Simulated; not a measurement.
# SnPHO3 (Cc): band gap by G0W0 on PBE

How far does one-shot GW move the PBE gap of SnPHO3 (Cc)?

Method: PBE, then G0W0 on it, plane waves, PAW.

Most raw output is cut from this account.

**1. Starting point**

Symmetry: Cc, No. 9, monoclinic system. Conventional cell: a = 7.076 Å, b = 12.347 Å, c = 4.682 Å, α = 90.00°, β = 120.93°, γ = 90.00°. Sn has 3 O at 2.12 to 2.19 Å nearest. Nearest to H lie 1 P at 1.24 Å. Nearest to P lie 1 H at 1.24 Å and 3 O at 1.52 to 1.53 Å. O has 1 P at 1.52 Å and 1 Sn at 2.19 Å nearest. Nearest to O lie 1 P at 1.53 Å and 1 H at 2.11 Å and 1 Sn at 2.12 Å. O has 1 P at 1.52 Å and 1 Sn at 2.15 Å nearest. Farther neighbours and most contacts between anions are not listed.

The start is a cell from the Crystallography Open Database.

**2. Relaxation**

The structure is relaxed first.

This step: DFT, PBE, plane waves, PAW; PAW set soft_1.

Contents of input.yaml:

```yaml
crystal:
  lattice:
    - [3.53785, -6.1734, 0.0]
    - [3.53785, 6.1734, 0.0]
    - [-2.4064519505, 0.0, 4.0161146174]
  atoms:
    - { symbol: Sn, position: [0.026838, 0.756082, 0.92827] }
    - { symbol: Sn, position: [0.756082, 0.026838, 0.42827] }
    - { symbol: H, position: [0.4331, 0.2763, 0.9096] }
    - { symbol: H, position: [0.2763, 0.4331, 0.4096] }
    - { symbol: P, position: [0.64276, 0.36444, 0.1078] }
    - { symbol: P, position: [0.36444, 0.64276, 0.6078] }
    - { symbol: O, position: [0.7543, 0.5957, 0.4172] }
    - { symbol: O, position: [0.5957, 0.7543, 0.9172] }
    - { symbol: O, position: [0.5821, 0.1453, 0.1731] }
    - { symbol: O, position: [0.1453, 0.5821, 0.6731] }
    - { symbol: O, position: [0.7951, 0.4087, 0.9209] }
    - { symbol: O, position: [0.4087, 0.7951, 0.4209] }
kpoints:
  mp_grid: { grid: [4, 4, 6] }
hamiltonian:
  xc: pbe
  pseudopotentials: { kind: paw, paw: { folder: soft_1 } }
scf:
  occupations: { method: fermi_dirac, width: 0.02 }
relax:
  f_tol: 0.02
  max_steps: 60
```

Launch:

```console
$ dft run input.yaml --threads 2 --pin off --max-ram 92160MiB --backend cuda --events-out ev --progress --plain --runs-dir out --devices 1 --max-vram 13GiB
```

Run time: 36 s. Hardware: 1 × NVIDIA H100 80GB HBM3 (shared by 6 runs) with 2 threads of AMD EPYC 7R13 (Zen 3), shared host; peak memory 0.98 GiB; 57 s of CPU time.

Relaxation path:

```
step  energy less that of the first step (eV)  largest force component (eV/Å)
   1                                   0.0000                          3.9783
   2                                  -0.8045                          1.6973
   3                                  -1.0479                          0.3243
   4                                  -1.0562                          0.1323
   5                                  -1.0522                          0.2365
   6                                  -1.0618                          0.0483
   7                                  -1.0627                          0.0383
   8                                  -1.0630                          0.0152
```

Relaxation step 5 was tried and not accepted.

Forces are held to the 2 operations that the run works with; a distortion that breaks them can't arise in this run.

The atoms that moved most (Å):

```
atom      dx      dy      dz  length
  H3   0.049   0.285  -0.051   0.294
  H4   0.049  -0.285  -0.051   0.294
 O10  -0.068  -0.088   0.004   0.112
  O9  -0.068   0.088   0.004   0.112
  O8   0.065  -0.018   0.007   0.068
  O7   0.065   0.018   0.007   0.068
 Sn2   0.002   0.039   0.052   0.065
 Sn1   0.002  -0.039   0.052   0.065
```

Final coordinates:

```cif
data_structure
_symmetry_space_group_name_H-M 'P 1'
_symmetry_Int_Tables_number 1
_cell_length_a 7.1153
_cell_length_b 7.1153
_cell_length_c 4.6819
_cell_angle_alpha 104.807
_cell_angle_beta 104.807
_cell_angle_gamma 120.368
_cell_volume 175.43
loop_
_atom_site_label
_atom_site_type_symbol
_atom_site_fract_x
_atom_site_fract_y
_atom_site_fract_z
_atom_site_occupancy
Sn1 Sn 0.03463 0.75762 0.94131 1
Sn2 Sn 0.75762 0.03463 0.44131 1
H3 H 0.41254 0.30196 0.89693 1
H4 H 0.30196 0.41254 0.39693 1
P5 P 0.63862 0.36570 0.10893 1
P6 P 0.36570 0.63862 0.60893 1
O7 O 0.76269 0.60704 0.41906 1
O8 O 0.60704 0.76269 0.91906 1
O9 O 0.56563 0.14316 0.17399 1
O10 O 0.14316 0.56563 0.67399 1
O11 O 0.79227 0.39886 0.91665 1
O12 O 0.39886 0.79227 0.41665 1
```

**3. Bands along the symmetry lines**

Levels along a band path and on the mesh show where this functional puts the band edges.

Contents of input.yaml:

```yaml
crystal:
  lattice:
    - [3.53785, -6.1734, 0.0]
    - [3.53785, 6.1734, 0.0]
    - [-2.4064519505, 0.0, 4.0161146174]
  atoms:
    - { symbol: Sn, position: [0.0346348397, 0.7576168482, 0.9413116492] }
    - { symbol: Sn, position: [0.7576168482, 0.0346348397, 0.4413116492] }
    - { symbol: H, position: [0.4125363365, 0.3019608886, 0.896928282] }
    - { symbol: H, position: [0.3019608886, 0.4125363365, 0.396928282] }
    - { symbol: P, position: [0.6386177545, 0.3656956079, 0.108934328] }
    - { symbol: P, position: [0.3656956079, 0.6386177545, 0.608934328] }
    - { symbol: O, position: [0.762687513, 0.6070401173, 0.4190579079] }
    - { symbol: O, position: [0.6070401173, 0.762687513, 0.9190579079] }
    - { symbol: O, position: [0.5656347291, 0.1431609431, 0.173991049] }
    - { symbol: O, position: [0.1431609431, 0.5656347291, 0.673991049] }
    - { symbol: O, position: [0.7922713772, 0.3988630448, 0.916646784] }
    - { symbol: O, position: [0.3988630448, 0.7922713772, 0.416646784] }
kpoints:
  mp_grid: { grid: [4, 4, 6] }
  band_path:
    path:
      - [[0.0, 0.0, 0.0], [0.0, 0.0, -0.5], [-0.48091929, 0.48091929, -0.5]]
      - [[0.48091929, 0.51908071, -0.5], [0.5, 0.5, -0.5], [0.0, 0.0, 0.0], [-0.5, 0.5, 0.0]]
      - [[0.0, 0.5, -0.5], [0.0, 0.0, 0.0], [0.0, 0.5, 0.0]]
    npoints: 10
hamiltonian:
  xc: pbe
  pseudopotentials: { kind: paw, paw: { folder: soft_1 } }
scf:
  occupations: { method: fermi_dirac, width: 0.02 }
  n_extra_bands: 8
output:
  eigenvalues: true
  forces: true
  stress: true
  write_density: true
  write_potential: true
  elf: true
  volumetric_format: npy
```

The job ended after 11 s (1 × NVIDIA H100 80GB HBM3 (shared by 6 runs) with 2 threads; peak memory 1.1 GiB; 13 s of CPU time).

Numbers from this step:

```yaml
pressure: 1.828 GPa
filled_bands: 38
gap: 3.573 eV
valence_top_at: k = (0.100, 0.100, -0.100)
conduction_bottom_at: k = (0.000, 0.000, -0.450)
least_direct_gap: 3.774 eV
```

Over mesh and path the gap is 3.573 eV, from k = (0.100, 0.100, -0.100) to k = (0.000, 0.000, -0.450). The least direct gap found is 3.774 eV, at k = Γ. On the 4×4×6 mesh alone the same run gives 3.596 eV, so that mesh misses an edge of PBE: 3.596 − 3.573 = +0.023 eV.

The electronic bands at the labelled points (eV, zero at the top of the highest nominally filled band):

```
     point  band 35  band 36  band 37  band 38  band 39  band 40  band 41  band 42
         Γ    -1.75    -1.66    -0.84     0.00     3.77     5.01     5.08     5.29
   halfway    -1.79    -1.41    -1.01    -0.29     3.77     4.42     5.07     5.66
         A    -1.39    -1.39    -0.83    -0.83     3.59     3.59     5.51     5.51
   halfway    -1.37    -1.37    -0.82    -0.82     3.62     3.62     5.25     5.25
        I2    -1.38    -1.38    -0.78    -0.78     3.65     3.65     5.00     5.00
 jump to I    -1.38    -1.38    -0.78    -0.78     3.65     3.65     5.00     5.00
   halfway    -1.38    -1.38    -0.78    -0.78     3.65     3.65     5.00     5.00
        M2    -1.38    -1.38    -0.78    -0.78     3.65     3.65     5.00     5.00
   halfway    -1.76    -1.63    -0.76    -0.11     4.17     4.28     4.62     5.35
         Γ    -1.75    -1.66    -0.84     0.00     3.77     5.01     5.08     5.29
   halfway    -1.79    -1.66    -0.84    -0.30     4.04     4.59     4.88     5.41
         Y    -1.70    -1.68    -0.72    -0.72     4.14     4.48     5.00     5.18
jump to L2    -1.58    -1.35    -0.93    -0.35     3.73     4.28     5.13     5.35
   halfway    -1.75    -1.51    -0.85    -0.18     4.05     4.41     4.97     5.27
         Γ    -1.75    -1.66    -0.84     0.00     3.77     5.01     5.08     5.29
   halfway    -1.79    -1.69    -0.86    -0.12     4.00     4.81     4.99     5.32
        V2    -1.80    -1.64    -0.89    -0.25     4.32     4.56     4.96     5.55
```

Electrostatic potential energy in the ab plane of the conventional cell at fractional z = 0.059, with atoms of Sn and H and O within 0.2 Å of it. With pseudopotentials it is smooth inside the atoms' cores, unlike the true potential.

Values in eV, 13 rows by 16 columns, each cell a mean:
```
  1  -4  -4   3   7   9   9   7   5  -5 -12   5   9   9   9   7
-18   1  -3 -19  -1   4  -2  -5 -17 -19  -5   6   9   9   6  -5
-11 -11 -13  -8   2 -20 -29 -24  -4  -2   4   7   9  10   8   2
  8   7   8   9  10   8   5   7   9   9  10  10  10   9   9   8
  9  10  10  10  10  10  10   9   9  10  10   8   0  -2   5   8
 10  10  10  10  10  10  10   9   9  10  10   0 -25 -27  -8   9
  8   5   2   7   9   9   9   9   8   7   7   8   7   7  10  10
 -5 -12 -11   5   9   9   7   1 -12 -10 -12 -10   3   8   7   3
-16 -16  -3   6   9   9   6  -5 -18  -1  -5 -19  -1 -10 -19 -18
  6   7   8   9  10  10   9   7   2  -3  -2   4   7  -6 -15  -8
 10  10  10  10   9   8   8   8   9  10  10  10  10  10  10  10
  9  10  10   2 -17 -20  -4   8   9  10  10  10  10  10   9   9
  9   9  10   5  -9 -11   2  10  10   9   9   9  10  10  10   9
```
Columns run along a (7.1 Å; values clipped at the 3rd and 97th percentile), rows up along b (12.3 Å), edges of the conventional cell, whose origin can differ from the input's. Atoms in or near the plane, at fractional coordinates: Sn at (0.60, 0.36), Sn at (0.10, 0.86), H at (0.64, 0.94), H at (0.14, 0.44), O at (0.82, 0.58), O at (0.32, 0.08), O at (0.90, 0.30), O at (0.40, 0.80).

ELF in the ab plane of the conventional cell at fractional z = 0.059, with atoms of Sn and H and O within 0.2 Å of it. It is the smooth field of the valence electrons, not physical close to the nuclei.

Ten even steps from '0' (0.01) to '9' (1.00), each cell a mean:
```
55321111004999830025
53332100027999830156
20012124445787410154
20001267775343221023
21111476576334553012
12110378774124553001
33210135541001210001
23210000000000012111
01100000000002566631
00000000110015775763
00000000000015876774
03563000001101477741
49998300255532111100
79998301565333210002
57874101542001212444
53432210232000126777
63345530122111147657
41245530011211037877
10012100013321013554
00000121112321000000
00025666310110000000
00157757630000000011
00158767740000000000
11014777410356300000
```
Columns run along a (7.1 Å), rows up along b (12.3 Å), edges of the conventional cell, whose origin can differ from the input's. Atoms in or near the plane, at fractional coordinates: Sn at (0.60, 0.36), Sn at (0.10, 0.86), H at (0.64, 0.94), H at (0.14, 0.44), O at (0.82, 0.58), O at (0.32, 0.08), O at (0.90, 0.30), O at (0.40, 0.80).

**4. One-shot GW**

G0W0 replaces the xc potential by a self-energy built once from the orbitals of the start. Levels are corrected in the window of bands that the input names, at points of the mesh.

This step: G0W0 on PBE, plane waves, PAW; PAW set soft_1.

input.yaml, the sections that differ from step 3:

```yaml
kpoints:
  mp_grid: { grid: [2, 2, 4] }
scf:
  occupations: { method: fixed }
gw:
  n_empty_bands: 806
  ecut_chi: 160.0
  qp_bands: [v4, c4]
  qp_kpoints: band_edges
  screening: { model: contour_deformation }
# crystal, hamiltonian: as in step 3
# output: removed
```

Elapsed: 31 s, on 1 × NVIDIA H100 80GB HBM3 (shared by 6 runs) with 2 threads; peak memory 2.3 GiB.

This step gave:

```yaml
bands_summed: 844
rpa_eps_infinity_on_this_mesh_eigenvalues: 3.268, 3.390, 3.436
plane_waves_in_the_screening_matrix: 825
q_points_in_the_mesh: 16
g0w0_gap_over_the_corrected_points: 5.296 eV
k_of_the_valence_top: 0, 0, 0
k_of_the_conduction_bottom: 0, 0, -0.5
starting_gap_on_the_mesh: 3.596 eV
z_at_the_valence_top: 0.7885
z_at_the_conduction_bottom: 0.8184
least_direct_g0w0_gap_over_the_corrected_points: 5.549 eV
```

Over all 9 irreducible mesh points the G0W0 gap is 5.296 eV, from k = Γ to k = (0.000, 0.000, -0.500). The PBE gap of this run on the mesh is 3.596 eV. The two states that bound the G0W0 gap lie that far apart at the start, so the correction of the gap is 5.296 − 3.596 = +1.700 eV. The start of this run differs from the step before in mesh (4×4×6 and 2×2×4).

Labels follow the order of the start: v1 is the top filled band, c1 the lowest empty one; levels that stay degenerate share a row, the window can cut a multiplet, doubted levels are not marked in this list, bands outside the window were not corrected, and the list may be a part of the corrected levels. Levels before and after the correction, in eV, zero at the valence-band top of each column:

```
           conduction bottom  valence top
Kohn-Sham               3.60         0.00
     G0W0               5.30         0.00
```

```
                      level  occupation  energy (eV)
Kohn-Sham              Γ v3           2       -1.658
Kohn-Sham              Γ v2           2       -0.837
Kohn-Sham              Γ v1           2        0.000
Kohn-Sham              Γ c1           0        3.774
Kohn-Sham              Γ c2           0        5.014
Kohn-Sham              Γ c3           0        5.086
Kohn-Sham     (0 0 -0.5) v3           2       -1.390
Kohn-Sham  (0 0 -0.5) v2-v1           2       -0.826
Kohn-Sham  (0 0 -0.5) c1-c2           0        3.596
Kohn-Sham     (0 0 -0.5) c3           0        5.507
     G0W0              Γ v3           2       -1.716
     G0W0              Γ v2           2       -0.952
     G0W0              Γ v1           2        0.000
     G0W0              Γ c1           0        5.549
     G0W0              Γ c2           0        6.948
     G0W0              Γ c3           0        6.908
     G0W0     (0 0 -0.5) v3           2       -1.426
     G0W0  (0 0 -0.5) v2-v1           2       -0.900
     G0W0  (0 0 -0.5) c1-c2           0        5.296
     G0W0     (0 0 -0.5) c3           0        7.453
```

The parts of the quasiparticle energy for the two states that bound the G0W0 gap, in eV on the run's own scale (QP = start + Σx + Σc − Vxc, with Σc at the quasiparticle energy):

```
             edge                       k  band  start       Σx      Σc      Vxc      Z     QP
      valence top                       Γ    38  4.551  −20.509   1.823  −17.561  0.788  3.426
conduction bottom  (0.000, 0.000, -0.500)    39  8.148   −7.682  −3.437  −11.694  0.818  8.722
```

[end of part 1 of 2]

[Paths, hosts, dates, memory and timing lines, banners, echoed tables and standing remarks are left out of the program output.]

[Logs are printed without paths, hosts, clocks, repeated set-up lines and the standing remarks that a program may print on its own settings, such as how far it seeks lower states.]

[Runs of the session that timed out or met a known fault of the program may be left out.]

[Cells called generated may have been cut or substituted from an entry of the Crystallography Open Database or the Materials Project.]

[Hosts, paths, dates, database ids (printed as entryN), source tags and the programs' standing remarks are cut or masked in the printed files.]

[Where an RPA ε∞ is given, it is that of the G0W0 mesh and is not shown converged in it. Names of k-points follow the symmetry that the program found, which can be lower than the space group named. Band edges on a path are those of the sampled points; other points can move an edge, and change direct to indirect where valleys lie close.]

[Hybrid gaps are those of their k-mesh and are not shown converged in it.]
